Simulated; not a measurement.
In2S3 (Imm2), computed twice by G0W0.

```yaml
crystal:
  lattice:
    - [-1.98438, 6.04316, 2.79250]
    - [1.98438, -6.04316, 2.79250]
    - [1.98438, 6.04316, -2.79250]
  atoms:
    - { symbol: In, position: [0.83474, 0.99162, 0.84312] }
    - { symbol: In, position: [0.14850, 0.99162, 0.15688] }
    - { symbol: S, position: [0.10598, 0.76854, 0.33744] }
    - { symbol: S, position: [0.43111, 0.76854, 0.66256] }
    - { symbol: S, position: [0.72967, 0.72967, 0.00000] }
```

The cell and positions are those that the Materials Project relaxed with its own functionals (PBE, PBE+U or r2SCAN), kept fixed.

The first (start LDA, 6×6×6 mesh, 174 empty bands, screening to 69 eV, PAW set soft_1 files; 1 × NVIDIA H100 80GB HBM3 (shared by 6 runs) with 2 threads of AMD EPYC 7R13 (Zen 3), shared host) gave, on its mesh: starting gap 0.62 eV, G0W0 gap 1.76 eV, RPA ε∞ (mean) 6.43, 2 min.

The second gave: starting gap 0.62 eV, G0W0 gap 1.74 eV, RPA ε∞ (mean) 6.38, 7.5 min.

**Question.** What was changed in the input? Choose among start, files, mesh, bands and cutoff, frequency model or another key.

Changed: empty bands from 174 to 493 and screening cutoff (eV) from 69 to 138. The starting gap stayed, which rules out the functional and points to the GW step. Other changes could give like numbers; this is the one that was made.

Limits: not at the basis limit; no spin-orbit coupling.

[Paths, hosts, dates, memory and timing lines, banners, echoed tables and standing remarks are left out of the program output.]

[Logs are printed without paths, hosts, clocks, repeated set-up lines and the standing remarks that a program may print on its own settings, such as how far it seeks lower states.]

[Runs of the session that timed out or met a known fault of the program may be left out.]

[Cells called generated may have been cut or substituted from an entry of the Crystallography Open Database or the Materials Project.]

[Hosts, paths, dates, database ids (printed as entryN), source tags and the programs' standing remarks are cut or masked in the printed files.]
